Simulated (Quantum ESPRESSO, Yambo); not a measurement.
# AlAs (F-43m): G0W0 with Yambo, start to end, part 3 of 3

Wanted: ground state, empty states, screening and self-energy for AlAs (F-43m).

Quantum ESPRESSO 7.5 and Yambo 5.3.0; PBE and many-body steps on it, plane waves. Known limits of the many-body steps: not at the basis limit; coarse k mesh.

So far. Step 3 (Bands along the symmetry lines): The gap is 1.339 eV, as in the run before at this level. Step 4 (Empty states on the mesh, 4×4×4 mesh, 462 bands): On this mesh the gap is 1.339 eV.

### Step 6. Screening and self-energy, 4×4×4 mesh, 462 bands, screening to 231.3 eV

G0W0 replaces the xc potential by the self-energy, built once from these orbitals. Only a window of levels is corrected, while the sums run over the empty bands that the input names.

This step: G0W0 on PBE with spin-orbit coupling, plane waves, norm-conserving pseudopotentials.

gw4.in

```
HF_and_locXC
gw0
dyson
ppa
em1d
rim_cut
RandQpts= 1000000
RandGvec= 1 RL
EXXRLvcs= 100 Ry
VXCRLvcs= 400 Ry
Chimod= "HARTREE"
% BndsRnXp
 1 | 462 |
%
NGsBlkXp= 17 Ry
% LongDrXp
 1 | 1 | 1 |
%
% GbndRnge
 1 | 462 |
%
DysSolver= "n"
ExtendOut
PPAPntXp= 27.21138 eV
% QPkrange
 1 | 1 | 23 | 30 |
 7 | 7 | 23 | 30 |
%
```

Run with:

```
$ OMP_NUM_THREADS=1 mpirun -n 4 yambo -F gw4.in -J gw4 -C gw4 > gw4.log
```

The log of the run:

```text
 Yambo, version 5.3.0

 [02] CORE Variables Setup
 =========================

  [... cell, symmetries and grids as in the set-up ...]

  [02.05] Energies & Occupations
  ==============================

  [X] === General ===
  [X] Electronic Temperature                        :  0.000000  0.000000 [eV K]
  [X] Bosonic    Temperature                        :  0.000000  0.000000 [eV K]
  [X] Finite Temperature mode                       : no
  [X] El. density                                   :  0.57332E+24 [cm-3]
  [X] Fermi Level                                   :  7.099840 [eV]

  [X] === Gaps and Widths ===
  [X] Conduction Band Min                           :  1.339456 [eV]
  [X] Valence Band Max                              :  0.000000 [eV]
  [X] Filled Bands                                  :  26
  [X] Empty Bands                                   :    27   462
  [X] Direct Gap                                    :  1.954973 [eV]
  [X] Direct Gap localized at k                     :  1
  [X] Indirect Gap                                  :  1.339456 [eV]
  [X] Indirect Gap between kpts                     :   1   7
  [X] Last valence band width                       :  2.913118 [eV]
  [X] 1st conduction band width                     :  2.889495 [eV]

 [03] Transferred momenta grid and indexing
 ==========================================

 IBZ Q-points                                      :   8
 BZ  Q-points                                      :   64

 K/Q-points units:
 rlu = crystal or reduced units; cc = cartesian coordinates; iku = interal k-units

 Q [1]          [rlu]:  0.000000  0.000000  0.000000
 Q [2]          [rlu]:  0.81056E-17  0.81056E-17  0.25000
 Q [3]          [rlu]: -0.16211E-16 -0.16211E-16 -0.50000
 Q [4]          [rlu]: -0.97223E-17  0.25000      0.25000
 Q [5]          [rlu]:  0.15221E-16  0.25000      0.50000
 Q [6]          [rlu]: -0.71722E-16  0.25000     -0.25000
 Q [7]          [rlu]:  0.19445E-16 -0.50000     -0.50000
 Q [8]          [rlu]:  0.250000 -0.500000 -0.250000

 [04] Coloumb potential Random Integration (RIM)
 ===============================================

  [04.01] RIM initialization
  ==========================

  * Diagonal components only detected *

  8 x (sBL volume)        :  0.101316 [a.u.]
  sBZ random points       :  1000000
  Points outside the sBZ  :   7968281
  RL volume               :  0.810531 [a.u.]
  Integrated volume       :  0.813757 [a.u.]

  [04.02] RIM integrals
  =====================

  Gamma point sphere radius             :  0.084562 [a.u.]
  Points outside the sphere             :   800476
  [Int_sBZ(q=0) 1/q^2]*(Vol_sBZ)^(-1/3) =:  7.776341
                                 should be <:  7.795600

  Summary of Coulomb integrals for non-metallic bands |Q|[au] RIM/Bare

  Q [1] 0.100000E-4 0.997530 * Q [2] 0.254334 1.068862
  Q [4] 0.293679 1.067204 * Q [6] 0.415325 1.029264
  Q [5] 0.487012 1.022872 * Q [3] 0.508667 1.020326
  Q [7] 0.587358 1.017560 * Q [8] 0.656687 1.014592

 [05] Dipoles
 ============

  [05.01] Setup: observables and procedures
  =========================================

  [WARNING] [x,Vnl] slows the Dipoles computation. To neglect it rename the ns.kb_pp file

 [06] Dynamic Dielectric Matrix (PPA)
 ====================================

 [WR./gw4//ndb.pp]---------------------------------------------------------------
  Brillouin Zone Q/K grids (IBZ/BZ)                :    8   64    8   64
  RL vectors                                       :   6183 [WF]
  Coulomb cutoff potential                         : none
  Electronic Temperature                           :  0.000000 [K]
  Bosonic    Temperature                           :  0.000000 [K]
  PPA    diel. fun.  energies                      : Perdew, Burke & Ernzerhof(X)+Perdew, Burke & Ernzerhof(C)
  wavefunctions                                    : Perdew, Burke & Ernzerhof(X)+Perdew, Burke & Ernzerhof(C)
  Global Gauge                                     : length
  X matrix size                                    :   387
  X band range                                     :     1   462
  X e/h energy range                               : -1.000000 -1.000000 [eV]
  X Time ordering                                  : R
  X Hxc Kernel                                     : HARTREE
  X Drude frequency                                :  0.000000  0.000000
  X poles                                          :  100.0000 [o/o]
  RL vectors in the sum                            :   6183
  [r,Vnl] included                                 : yes
  Field direction                                  :  0.577350E-5  0.577350E-5  0.577350E-5
  BZ energy Double Grid                            : no
  BZ energy DbGd points                            : 0
  BZ Q point size factor                           : -1.000000
  X Optical Averaged directions                    : none

 [07] Local Exchange-Correlation + Non-Local Fock
 ================================================

 [VXC] Plane waves :   41151
 [EXS] Plane waves :   5161

 QP @ state[ 1 ] K range:  1  1
 QP @ state[ 1 ] b range:  23  30
 QP @ state[ 2 ] K range:   7   7
 QP @ state[ 2 ] b range:  23  30

 [xc] Functional : Perdew, Burke & Ernzerhof(X)+Perdew, Burke & Ernzerhof(C)
 [xc] LIBXC used to calculate xc functional
  PP Number of Atomic Species                      :  2
  NLCC RL compoments                               :   41151
  PP Number of Atomic Species                      :  2
  NLCC RL compoments                               :   41151

 [xc] E_xc :  -24.75797 [Ha]
      E_xc :  -49.51595 [Ry]

  Local XC kind (lXC) : Perdew, Burke & Ernzerhof(X)+Perdew, Burke & Ernzerhof(C)
  Non-Local XC kind (nlXC) : Hartree-Fock

  Corrections @ K [1] :  [eV]
 <23|nlXC|23> = -14.85152  0.58162E-18 <23|lXC|23> = -13.02101  0.37763E-15
 <24|nlXC|24> = -14.85139 -0.88434E-17 <24|lXC|24> = -13.02101 -0.94408E-16
 <25|nlXC|25> = -14.85148  0.69718E-17 <25|lXC|25> = -13.02101  0.000000
 <26|nlXC|26> = -14.85136  0.15381E-17 <26|lXC|26> = -13.02101 -0.11063E-15
 <27|nlXC|27> = -7.749282 -0.30714E-17 <27|lXC|27> = -11.86160 -0.18882E-15
 <28|nlXC|28> = -7.749282 -0.36433E-17 <28|lXC|28> = -11.86160  0.000000
 <29|nlXC|29> = -5.153899 -0.11313E-17 <29|lXC|29> = -9.571805 -0.59005E-16
 <30|nlXC|30> = -5.153899 -0.55323E-17 <30|lXC|30> = -9.571805  0.47204E-16

  Corrections @ K [7] :  [eV]
 <23|nlXC|23> = -14.45043  0.66758E-17 <23|lXC|23> = -11.65572 -0.14161E-15
 <24|nlXC|24> = -14.45046  0.10311E-16 <24|lXC|24> = -11.65572  0.47204E-16
 <25|nlXC|25> = -14.30114 -0.52743E-17 <25|lXC|25> = -11.56787  0.23602E-16
 <26|nlXC|26> = -14.30114  0.15222E-17 <26|lXC|26> = -11.56787  0.000000
 <27|nlXC|27> = -4.805021 -0.18343E-17 <27|lXC|27> = -8.425846 -0.59005E-16
 <28|nlXC|28> = -4.805021 -0.71898E-18 <28|lXC|28> = -8.425846  0.000000
 <29|nlXC|29> = -5.313356  0.15575E-17 <29|lXC|29> = -9.143345  0.94408E-16
 <30|nlXC|30> = -5.313348 -0.21555E-17 <30|lXC|30> = -9.143345  0.29503E-17

 [08] Dyson equation: Newton solver
 ==================================

  [08.01] G0W0 (W PPA)
  ====================

  [  GW  ] Bands range     :     1   462
  [GW/PPA] G damping       :  0.100000 [eV]

  QP @ state[ 1 ] K range:  1  1
  QP @ state[ 1 ] b range:  23  30
  QP @ state[ 2 ] K range:   7   7
  QP @ state[ 2 ] b range:  23  30

   Sc/G bands                                       :     1   462
   Sc/G damping                                     :  0.100000 ev
   Sc bands terminator                              : no
   Sx RL components                                 :   5161

   QP @ state[ 1 ] K range                          :  1  1
   QP @ state[ 1 ] b range                          :  23  30
   QP @ state[ 2 ] K range                          :   7   7
   QP @ state[ 2 ] b range                          :  23  30
   GF energies kind                                 : Perdew, Burke & Ernzerhof(X)+Perdew, Burke & Ernzerhof(C)
   GF WF`s kind                                     : Perdew, Burke & Ernzerhof(X)+Perdew, Burke & Ernzerhof(C)
   Xs energies kind                                 : Perdew, Burke & Ernzerhof(X)+Perdew, Burke & Ernzerhof(C)
   Xs WF`s kind                                     : Perdew, Burke & Ernzerhof(X)+Perdew, Burke & Ernzerhof(C)

 [11] Game Over & Game summary
```

Numbers from this step:

| Item | Value |
| --- | --- |
| G0W0 gap on the points computed | 1.949 eV |
| starting gap on the mesh | 1.339 eV |
| k of the valence top | 0, 0, 0 |
| k of the conduction bottom | 0, -0.5, -0.5 |
| least direct G0W0 gap on the computed points | 2.750 eV |
| Z at the valence top | 0.7878 |
| Z at the conduction bottom | 0.8043 |

The gap on the mesh goes from 1.34 eV to 1.95 eV, a correction of +0.61 eV.

Limits: finite bands, cutoff and mesh; coarse k mesh. v1 is the top filled band, c1 the lowest empty one. Levels before and after the correction, in eV, zero at the valence-band top of each column:

|  | conduction bottom | valence top |
| --- | --- | --- |
| Kohn-Sham | 1.34 | 0.00 |
| G0W0 | 1.95 | 0.00 |

|  | level | energy (eV) |
| --- | --- | --- |
| Kohn-Sham | Γ v3-v1 | 0.000 |
| Kohn-Sham | Γ c1-c2 | 1.955 |
| Kohn-Sham | Γ c3 | 4.171 |
| Kohn-Sham | (0 -0.5 -0.5) v3 | -2.335 |
| Kohn-Sham | (0 -0.5 -0.5) v2-v1 | -2.210 |
| Kohn-Sham | (0 -0.5 -0.5) c1-c2 | 1.339 |
| Kohn-Sham | (0 -0.5 -0.5) c3 | 2.202 |
| G0W0 | Γ v3-v1 | 0.000 |
| G0W0 | Γ c1-c2 | 2.750 |
| G0W0 | Γ c3 | 4.923 |
| G0W0 | (0 -0.5 -0.5) v3 | -2.496 |
| G0W0 | (0 -0.5 -0.5) v2-v1 | -2.374 |
| G0W0 | (0 -0.5 -0.5) c1-c2 | 1.949 |
| G0W0 | (0 -0.5 -0.5) c3 | 2.927 |

### Step 7. Where the time went

Times are wall times on the hardware named with each run, good to a factor of about two.

| step | time | memory (GiB) |
| --- | --- | --- |
| ground state | 33 s | 0.59 |
| bands along the symmetry lines | 32 s | 0.41 |
| empty states on the mesh | 2.9 min | 1.9 |

### Step 8. Outcome

| Item | Value |
| --- | --- |
| PBE gap | 1.34 eV, indirect |
| G0W0 gap on the mesh | 1.95 eV |
| GW settings | 4×4×4 mesh, 462 bands, screening to 231.3 eV, Godby-Needs plasmon pole |
| known limits | not at the basis limit; coarse k mesh |

G0W0 moves the gap on the mesh from 1.34 eV to 1.95 eV (+0.61 eV), with Z of 0.79 and 0.80 at the edges. Only 2 of the mesh's irreducible points were corrected, so a valley elsewhere could overtake. The dearest step here is «screening and self-energy». Against experiment, by G0W0@PBE: the direct gap of 2.75 eV lies −0.27 eV from the measured 3.018 eV (direct, 300 K, quoted 2023). An exciton line or allowed optical edge lies below the quasiparticle gap by the binding energy; a forbidden edge can push the onset above it. The calculation has static nuclei and no excitons; a measured gap holds zero-point and thermal motion, which mostly lowers it. Bands and cutoff are finite, so the gap is not at the basis limit. The miss can reach some tenths of an eV and take either sign; the mesh is an error of its own. In the G0W0 run levels were corrected at 2 k points alone, so a gap called «on the mesh» is the least over those, and an edge elsewhere would be missed. The 4×4×4 mesh is coarse for this cell, which bears on the long-range parts of exchange and screening.

[Paths, hosts, dates, memory and timing lines, banners, echoed tables and standing remarks are left out of the program output.]

[Logs are printed without paths, hosts, clocks, repeated set-up lines and the standing remarks that a program may print on its own settings, such as how far it seeks lower states.]

[Runs of the session that timed out or met a known fault of the program may be left out.]

[Hosts, paths, dates, database ids (printed as entryN), source tags and the programs' standing remarks are cut or masked in the printed files.]
